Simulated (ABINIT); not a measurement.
# Quasiparticle gap of Cu2O (Cuprite) in ABINIT, part 3 of 3

Wanted: ground state, empty states, screening and self-energy for Cu2O (Cuprite).

ABINIT 10.8.3; LDA and many-body steps on it, plane waves. Known limits of the many-body steps: not at the basis limit; d shell near the gap, gap tends to lie low; coarse k mesh.

So far. Step 4 (Empty states on the mesh, 4×4×4 mesh, 140 bands): On this mesh the gap is 0.508 eV. Step 5 (Screening, 4×4×4 mesh, 128 bands, screening to 103.4 eV): Local fields lower ε∞ by 5 %.

The database entry behind the starting cell differs from later determinations by our own check (0.1 to 0.3 % short, probably kX units), so it need not match the best structure at ambient conditions.

In doubt: a PseudoDojo file used here is known to give poor structures and forces, which bears on pressures, cells, forces and phonons.

## (6) Self-energy, 4×4×4 mesh, 128 bands, screening to 103.4 eV

The self-energy is evaluated for the states that the input lists, and the levels follow from it, in one-shot runs by the linearised quasiparticle equation.

This step: G0W0 on LDA, plane waves, norm-conserving pseudopotentials.

Contents of run.abi:

```
acell 3*1.0 Angstrom
rprim 
  4.260000000000 0.000000000000 0.000000000000
  0.000000000000 4.260000000000 0.000000000000
  0.000000000000 0.000000000000 4.260000000000
ntypat 2
znucl 29 8
natom 6
typat 1 1 1 1 2 2
xred 
  0.250000000000 0.250000000000 0.250000000000
  0.250000000000 0.750000000000 0.750000000000
  0.750000000000 0.750000000000 0.250000000000
  0.750000000000 0.250000000000 0.750000000000
  0.000000000000 0.000000000000 0.000000000000
  0.500000000000 0.500000000000 0.500000000000
pp_dirpath "pseudos"
pseudos "Cu.upf, O.upf"
ecut 38
ngkpt 4 4 4
nshiftk 1
shiftk 0 0 0
kptopt 1
chksymbreak 0
istwfk *1
occopt 1
irdwfk 1
optdriver 4
nband 128
gwcalctyp 0
ecutsigx 38
symsigma 1
nkptgw 1
kptgw 
  0.0000000000 0.0000000000 0.0000000000
bdgw 
  42 47
ecuteps 3.8
irdscr 1
ppmodel 1
indata_prefix "in"
outdata_prefix "out"
tmpdata_prefix "tmp"
```

The run is started by

```sh
> OMP_NUM_THREADS=1 mpirun -n 4 abinit run.abi > log
```

Numbers of over 12 decimals in the logs are rounded to 6 here.

Log:

```text
.Version 10.8.3 of ABINIT. v10.8.2 released Aug 2026.

 Symmetries : space group Pn -3 m (#224); Bravais cP (primitive cubic)
[... echo of the input left out ...]
== DATASET  1 ==================================================================
-   mpi_nproc: 4, omp_nthreads: 1 (-1 if OMP is not activated)

--- !DatasetInfo
iteration_state: {dtset: 1, }
dimensions: {natom: 6, nkpt: 10, mband: 128, nsppol: 1, nspinor: 1, nspden: 1, mpw: 5904, }
cutoff_energies: {ecut:  38.0, pawecutdg:  -1.0, }
electrons: {nelect:   8.80000000E+01, charge:   0.00000000E+00, occopt:   1.00000000E+00, tsmear:   1.00000000E-02, }

 SIGMA: Calculation of the GW corrections

 Based on a program developped by R.W. Godby, V. Olevano, G. Onida, and L. Reining.
 Incorporated in ABINIT by V. Olevano, G.-M. Rignanese, and M. Torrent.
.Using double precision arithmetic ; gwpc =  8

[... cell and pseudopotentials left out ...]
--------------------------------------------------------------------------------

 ==== K-mesh for the wavefunctions ====
 Number of points in the irreducible wedge :    10
[... list of points left out ...]
 Together with 48 symmetry operations and time-reversal symmetry
 yields    64 points in the full Brillouin Zone.

 ==== Q-mesh for screening function ====
 Number of points in the irreducible wedge :    10
[... list of points left out ...]
 Together with 48 symmetry operations and time-reversal symmetry
 yields    64 points in the full Brillouin Zone.

 vcoul_init : cutoff-mode = AUXILIARY_FUNCTION
 q-points for optical limit:   1
     1)      0.000010    0.000020    0.000030
 setmesh: FFT mesh size selected  =    48x   48x   48
          total number of points  =       110592

 Number of electrons calculated from density =   88.0000; Expected =   88.0000
 average of density, n =  0.168678
 r_s =    1.1228
 omega_plasma =   39.6172 [eV]

 === KS Band Gaps ===
  >>>> For spin  1
   Minimum direct gap =   0.5079 [eV], located at k-point      :   0.0000  0.0000  0.0000
   Fundamental gap    =   0.5079 [eV], Top of valence bands at :   0.0000  0.0000  0.0000
                                       Bottom of conduction at :   0.0000  0.0000  0.0000
 SIGMA fundamental parameters:
 PLASMON POLE MODEL  1
 number of plane-waves for SigmaX                 5743
 number of plane-waves for SigmaC and W            179
 number of plane-waves for wavefunctions          5743
 number of bands                                   128
 number of independent spin polarizations            1
 number of spinorial components                      1
 number of k-points in IBZ                          10
 number of q-points in IBZ                          10
 number of symmetry operations                      48
 number of k-points in BZ                           64
 number of q-points in BZ                           64
 number of frequencies for dSigma/dE                 9
 frequency step for dSigma/dE [eV]                0.25
 number of omega for Sigma on real axis              0
 max omega for Sigma on real axis  [eV]           0.00
 zcut for avoiding poles [eV]                     0.10

 EPSILON^-1 parameters (SCR file):
 dimension of the eps^-1 matrix on file            179
 dimension of the eps^-1 matrix used               179
 number of plane-waves for wavefunctions          5743
 number of bands                                   128
 number of q-points in IBZ                          10
 number of frequencies                               2
 number of real frequencies                          1
 number of imag frequencies                          1

 matrix elements of self-energy operator (all in [eV])

 Perturbative Calculation

--- !SelfEnergy_ee
iteration_state: {dtset: 1, }
kpoint     : [   0.000,    0.000,    0.000, ]
spin       : 1
KS_gap     :    0.508
QP_gap     :    1.341
Delta_QP_KS:    0.833
data: !SigmaeeData |
     Band     E0 <VxcDFT>   SigX SigC(E0)      Z dSigC/dE  Sig(E)    E-E0       E
       42   5.725 -29.288 -35.274   6.107   0.747  -0.338 -29.198   0.090   5.815
       43   5.725 -29.288 -35.274   6.107   0.747  -0.338 -29.198   0.090   5.815
       44   5.725 -29.288 -35.274   6.107   0.747  -0.338 -29.198   0.090   5.815
       45   6.232 -27.936 -25.506  -1.211   0.757  -0.321 -27.013   0.923   7.156
       46   6.919 -10.402  -6.506  -3.372   0.820  -0.219  -9.973   0.429   7.348
       47   6.919 -10.402  -6.506  -3.372   0.820  -0.219  -9.973   0.429   7.348

== END DATASET(S) ==============================================================
================================================================================

 -outvars: echo values of variables after computation  --------
           etotal      0.0000000000E+00
            nband         128
             nkpt          10
          spgroup         224
 [... the other variables as echoed above ...]

 Calculation completed.
```

Run time: 17 s. Hardware: 4 MPI ranks of Intel Xeon Platinum 8259CL at 2.50GHz (Skylake/Cascade Lake), shared host; peak memory 1.6 GiB; 65 s of CPU time.

Numbers from this step:

```
G0W0 gap on the points computed              : 1.341 eV
starting gap on the mesh                     : 0.5080 eV
k of the valence top                         : 0, 0, 0
k of the conduction bottom                   : 0, 0, 0
Z at the valence top                         : 0.747
Z at the conduction bottom                   : 0.757
least direct G0W0 gap on the computed points : 1.341 eV
```

The gap on the mesh goes from 0.51 eV to 1.34 eV, a correction of +0.83 eV.

Limits: finite bands, cutoff and mesh; d shell near the gap, gap tends to lie low; coarse k mesh. v1 is the top filled band, c1 the lowest empty one. Levels before and after the correction, in eV, zero at the valence-band top of each column:

|  | conduction bottom | valence top |
| --- | --- | --- |
| Kohn-Sham | 0.51 | 0.00 |
| G0W0 | 1.34 | 0.00 |

```csv
,level,energy (eV)
Kohn-Sham,Γ v3-v1,0.000
Kohn-Sham,Γ c1,0.508
Kohn-Sham,Γ c2-c3,1.194
G0W0,Γ v3-v1,0.000
G0W0,Γ c1,1.341
G0W0,Γ c2-c3,1.533
```

## (7) Where the time went

Times are wall times on 4 MPI ranks of Intel Xeon Platinum 8259CL at 2.50GHz (Skylake/Cascade Lake), shared host, good to a factor of about two.

| step | time | share | memory (GiB) |
| --- | --- | --- | --- |
| ground state | 2.4 min | 21 % | 0.46 |
| bands along the symmetry lines | 3 min | 25 % | 0.53 |
| empty states on the mesh | 2.3 min | 20 % | 0.47 |
| screening | 3.8 min | 32 % | 1.8 |
| self-energy | 17 s | 2 % | 1.6 |

## (8) What came out

| Quantity | Value |
| --- | --- |
| LDA gap | 0.51 eV, direct |
| G0W0 gap on the mesh | 1.34 eV |
| GW settings | 4×4×4 mesh, 128 bands, screening to 103.4 eV, Godby-Needs plasmon pole |
| known limits | not at the basis limit; d shell near the gap, gap tends to lie low; coarse k mesh |

In words: G0W0 moves the gap on the mesh from 0.51 eV to 1.34 eV (+0.83 eV), with Z of 0.75 and 0.76 at the edges. Local fields lower the RPA ε∞ on this mesh from 12.05 to 11.43. Only 1 of the mesh's irreducible points was corrected, so a valley elsewhere could overtake. Bands and cutoff are finite, so the gap is not at the basis limit. The miss can reach some tenths of an eV and take either sign; the mesh is an error of its own. In the G0W0 run levels were corrected at 1 k point alone, so a gap called «on the mesh» is the least over those, and an edge elsewhere would be missed. The 4×4×4 mesh is coarse for this cell, which bears on the long-range parts of exchange and screening. A d shell, filled or nearly so, lies near the gap. One-shot GW converges very slowly in bands there, not always from below, and on a semilocal start the gap tends to come out low; starts rich in exact exchange can overshoot instead.

[Paths, hosts, dates, memory and timing lines, banners, echoed tables and standing remarks are left out of the program output.]

[Logs are printed without paths, hosts, clocks, repeated set-up lines and the standing remarks that a program may print on its own settings, such as how far it seeks lower states.]

[Runs of the session that timed out or met a known fault of the program may be left out.]

[Hosts, paths, dates, database ids (printed as entryN), source tags and the programs' standing remarks are cut or masked in the printed files.]

[G0W0 gaps are taken among the corrected bands and points alone; a level outside them can change the order at an edge.]

[Where the unnamed code stands beside ABINIT at settings called matched, ABINIT's density can come from a denser mesh and the files from another edition; pairs whose starting gaps differed by over 0.03 eV were left out, so agreement reads better than it is.]
